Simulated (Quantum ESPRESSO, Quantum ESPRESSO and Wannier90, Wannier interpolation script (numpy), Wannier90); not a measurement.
# Turning the moments of MnSe

The moments of MnSe are set along different axes. Does the Hall vector follow them, and does its size change?

Program: Quantum ESPRESSO and Wannier90. Level of theory: PBE with U = 4 eV on Mn, plane waves, spinors with spin–orbit coupling; Wannier interpolation. Results are calculated unless marked as measured.

Most raw output is cut from this account.

The database entry behind the starting cell differs from later determinations by our own check (about 0.4 % short), so it need not match the best structure at ambient conditions.

### 1. Set-up

It takes space group Fm-3m (No. 225, cubic). Conventional cell: a = 5.440 Å, b = 5.440 Å, c = 5.440 Å, α = 90.00°, β = 90.00°, γ = 90.00°. Nearest to Mn lie 6 Se at 2.72 Å. Se has 6 Mn at 2.72 Å nearest. Farther neighbours and most contacts between anions are not listed.

The cell is taken from the Crystallography Open Database. 

### 2. Self-consistent run, Quantum ESPRESSO

Without spin–orbit coupling the anomalous Hall conductivity of a collinear magnet vanishes, so the run uses two-component states. It also sets the energy scale for the windows of the Wannier step. With the coupling on, the direction of the moments lowers the symmetry and decides which components may be finite.

Starting order: parallel moments, majority spin along (0.00, 0.00, 1.00).

The input, scf.in:

```
&control
  calculation = 'scf', prefix = 'w', outdir = './tmp', pseudo_dir = './pseudo'
/
&system
  ibrav = 0, nat = 2, ntyp = 2
  ecutwfc = 82
  occupations = 'smearing', smearing = 'fd', degauss = 0.003675
  nbnd = 41
  noncolin = .true., lspinorb = .true.
  starting_magnetization(1) = 0.450, angle1(1) = 0.0000, angle2(1) = 0.0000
/
&electrons
  conv_thr = 1e-09, mixing_beta = 0.4, mixing_mode = 'plain', electron_maxstep = 100
/
CELL_PARAMETERS angstrom
 0.00000000 2.72000000 2.72000000
 2.72000000 0.00000000 2.72000000
 2.72000000 2.72000000 0.00000000
ATOMIC_SPECIES
 Mn 1.0 Mn.upf
 Se 1.0 Se.upf
ATOMIC_POSITIONS crystal
 Mn 0.00000000 0.00000000 0.00000000
 Se 0.50000000 0.50000000 0.50000000
K_POINTS automatic
 7 7 7 0 0 0
HUBBARD ortho-atomic
 U Mn-3d 4.0
```

Run with:

```
> OMP_NUM_THREADS=1 mpirun -n 4 pw.x -nk 4 -in scf.in > scf.out
```

Run time: 80 s. Hardware: 4 MPI ranks of Arm Neoverse V1, shared host; 5.3 min of CPU time.

Read from the output:

```
Fermi energy           : 11.69 eV
magnetization          : 0, 0, 5 μB
absolute magnetization : 5 μB
```

The run ends ferromagnetic, in the typed pattern.

### 3. States on the Wannier mesh

This interface needs every point of a uniform mesh, without symmetry, and many empty states for the outer window.

The input, nscf.in:

```
&control
  calculation = 'nscf', prefix = 'w', outdir = './tmp', pseudo_dir = './pseudo', verbosity = 'low'
/
&system
  ibrav = 0, nat = 2, ntyp = 2
  ecutwfc = 82
  occupations = 'smearing', smearing = 'fd', degauss = 0.003675
  nbnd = 50
  noncolin = .true., lspinorb = .true.
  starting_magnetization(1) = 0.450, angle1(1) = 0.0000, angle2(1) = 0.0000
  nosym = .true., noinv = .true.
/
&electrons
  conv_thr = 1e-09, mixing_beta = 0.4, mixing_mode = 'plain', electron_maxstep = 100, diago_full_acc = .true.
/
CELL_PARAMETERS angstrom
 0.00000000 2.72000000 2.72000000
 2.72000000 0.00000000 2.72000000
 2.72000000 2.72000000 0.00000000
ATOMIC_SPECIES
 Mn 1.0 Mn.upf
 Se 1.0 Se.upf
ATOMIC_POSITIONS crystal
 Mn 0.00000000 0.00000000 0.00000000
 Se 0.50000000 0.50000000 0.50000000
K_POINTS crystal
125
 0.0000000000 0.0000000000 0.0000000000 0.00800000
 0.0000000000 0.0000000000 0.2000000000 0.00800000
 0.0000000000 0.0000000000 0.4000000000 0.00800000
 ... (the rest of the uniform mesh)
HUBBARD ortho-atomic
 U Mn-3d 4.0
```

Run with:

```
> OMP_NUM_THREADS=1 mpirun -n 4 pw.x -nk 4 -in nscf.in > nscf.out
```

It took 2.8 min on 4 MPI ranks.

### 4. The interface to Wannier90

Overlaps between neighbouring points give spreads and the position operator; the spin matrices serve the spin current.

The input, pw2wan.in:

```
&inputpp
  outdir = './tmp', prefix = 'w', seedname = 'w'
  write_mmn = .true., write_amn = .true., write_spn = .true., spn_formatted = .true.
/
```

Run with:

```
> OMP_NUM_THREADS=1 mpirun -n 4 pw2wannier90.x -in pw2wan.in > pw2wannier90.out
```

It took 36 s on 4 MPI ranks.

### 5. Wannier90

The subspace is chosen for smoothness across the zone with the frozen states kept; with no localisation steps the functions are the projections of the trial orbitals on that subspace.

The input, w.win:

```
num_wann = 20
num_bands = 32
exclude_bands = 1-18
dis_win_max = 22.35
dis_froz_max = 14.9
dis_num_iter = 40
dis_conv_tol = 1e-7
dis_mix_ratio = 0.8
num_iter = 0
conv_tol = 1e-6
conv_window = 4
num_print_cycles = 50
guiding_centres = true
spinors = true
spn_formatted = true
write_u_matrices = true
begin projections
f=0.000000,0.000000,0.000000:s;d
f=0.500000,0.500000,0.500000:s;p
end projections
begin unit_cell_cart
ang
 0.00000000 2.72000000 2.72000000
 2.72000000 0.00000000 2.72000000
 2.72000000 2.72000000 0.00000000
end unit_cell_cart
begin atoms_frac
Mn 0.00000000 0.00000000 0.00000000
Se 0.50000000 0.50000000 0.50000000
end atoms_frac
mp_grid = 5 5 5
begin kpoints
 0.0000000000 0.0000000000 0.0000000000
 0.0000000000 0.0000000000 0.2000000000
 0.0000000000 0.0000000000 0.4000000000
 ... (the rest of the uniform mesh)
end kpoints
```

Run with:

```
> OMP_NUM_THREADS=1 mpirun -n 4 wannier90.x w > wannier90.out
```

Numbers from this step:

```
gauge-invariant spread : 27.37 Å²
diagonal spread        : 20.37 Å²
off-diagonal spread    : 11.51 Å²
total spread           : 59.26 Å²
```

Interpolated by postw90 (geninterp) along a path through the zone, the model misses the run's bands near the Fermi energy by 86 meV r.m.s. (338 meV at most).

### 6. Sums over the zone

The Berry curvature peaks sharply where spin–orbit coupling splits states near the Fermi energy, so the sum is repeated on finer meshes, and a temperature smooths the occupation step.

A script takes Wannier90's subspace and gauge as they are, with no iterations of its own, and reads the exact spin matrices. Pairs of states closer than 0.02 eV are damped in the spin and orbital sums (the key broadening serves the optics alone). Meshes are rounded to multiples of the Wannier mesh, and the results are averaged over the point group, which imposes its zeros and equalities. Vectors are given as (σ_yz, σ_zx, σ_xy). The axis is that of the majority spin, which the programs print as a positive magnetization (up less down electrons); the magnetic moment of electrons points against their spin, so papers that count along it give the other sign.

The input, berry.in:

```
seed = w
model = wannier90
reduce_mesh = true
fermi_energy = 11.65334
temperature = 100
threads = 4
moments = 0.000 0.000 4.572  0.000 0.000 0.083
meshes = 30 30 30  65 65 65  100 100 100
outer_window = -2.99 22.35
frozen_window = -2.99 14.9
broadening = 0.2
plane = -0.5 -0.0 -0.5  1 0 0  0 0 1
plane_points = 61
filled_bands = 13
```

Run with:

```
> python berry.py berry.in
```

The job ended after 34 s (4 threads; peak memory 0.24 GiB; 1.8 min of CPU time).

The model misses the run's bands near the Fermi energy by more than 50 meV r.m.s. or 400 meV, so its sums are not taken as properties.

Read from the output:

- least singular value of the projections: 0.1002
- miss along the path near the Fermi energy, r.m.s.: 0.086 eV
- miss along the path near the Fermi energy, largest: 0.3382 eV

### 7. Self-consistent run, Quantum ESPRESSO

The moments are set along another axis, and the chain is run anew.

Starting order: parallel moments, majority spin along (0.58, 0.58, 0.58).

scf.in, as its differences from that of step 2:

```diff
@@ -9,3 +9,3 @@
   noncolin = .true., lspinorb = .true.
-  starting_magnetization(1) = 0.450, angle1(1) = 0.0000, angle2(1) = 0.0000
+  starting_magnetization(1) = 0.450, angle1(1) = 54.7356, angle2(1) = 45.0000
 /
```

Run with:

```
> OMP_NUM_THREADS=1 mpirun -n 4 pw.x -nk 4 -in scf.in > scf.out
```

The job ended after 88 s (4 MPI ranks).

Numbers from this step:

```yaml
fermi_energy: 11.69 eV
magnetization: 2.89, 2.89, 2.89 μB
absolute_magnetization: 5 μB
```

The run ends ferromagnetic, in the typed pattern.

### 8. Wannier90

Wannier90 is run for this member, with no localisation steps.

w.win is that of step 5.

Run with:

```
> OMP_NUM_THREADS=1 mpirun -n 4 wannier90.x w > wannier90.out
```

Read from the output:

| Quantity | Value |
| --- | --- |
| gauge-invariant spread | 27.37 Å² |
| diagonal spread | 19.67 Å² |
| off-diagonal spread | 12.37 Å² |
| total spread | 59.41 Å² |

Interpolated by postw90 (geninterp) along a path through the zone, the model misses the run's bands near the Fermi energy by 90 meV r.m.s. (352 meV at most).

### 9. Sums over the zone

The same sums are made on Wannier90's model.

berry.in, as its differences from that of step 6:

```diff
@@ -3,6 +3,6 @@
 reduce_mesh = true
-fermi_energy = 11.65334
+fermi_energy = 11.67673
 temperature = 100
 threads = 4
-moments = 0.000 0.000 4.572  0.000 0.000 0.083
+moments = 2.640 2.640 2.640  0.048 0.048 0.048
 meshes = 30 30 30  65 65 65  100 100 100
```

Run with:

```
> python berry.py berry.in
```

Run time: 38 s. Hardware: 4 threads; peak memory 0.24 GiB; 2.1 min of CPU time.

The model misses the run's bands near the Fermi energy by more than 50 meV r.m.s. or 400 meV, so its sums are not taken as properties.

Numbers from this step:

| Item | Value |
| --- | --- |
| least singular value of the projections | 0.1002 |
| miss along the path near the Fermi energy, r.m.s. | 0.0898 eV |
| miss along the path near the Fermi energy, largest | 0.3524 eV |

### 10. Summary of results

```json
{
 "comparison": "none obtained"
}
```

In words: Fewer than two runs gave values that stand (spin along (0.00, 0.00, 1.00): the model missed its limits and spin along (0.58, 0.58, 0.58): the model missed its limits), so the series gives no comparison.

[Logs and program files are shortened in this print: banners, set-up blocks, solver, clock and traceback lines can be left out without a mark of their own.]

[Logs are printed without paths, hosts, clocks, repeated set-up lines and the standing remarks that a program may print on its own settings, such as how far it seeks lower states.]

[Hosts, paths, dates, database ids (printed as entryN), source tags and the programs' standing remarks are cut or masked in the printed files.]

[Where a cell is said to come from a database of computed structures, the database is the Materials Project.]

[Lattice constants of own cells that a recipe calls measured were typed without a cited source.]

[This study's Quantum ESPRESSO runs used version 7.5.]
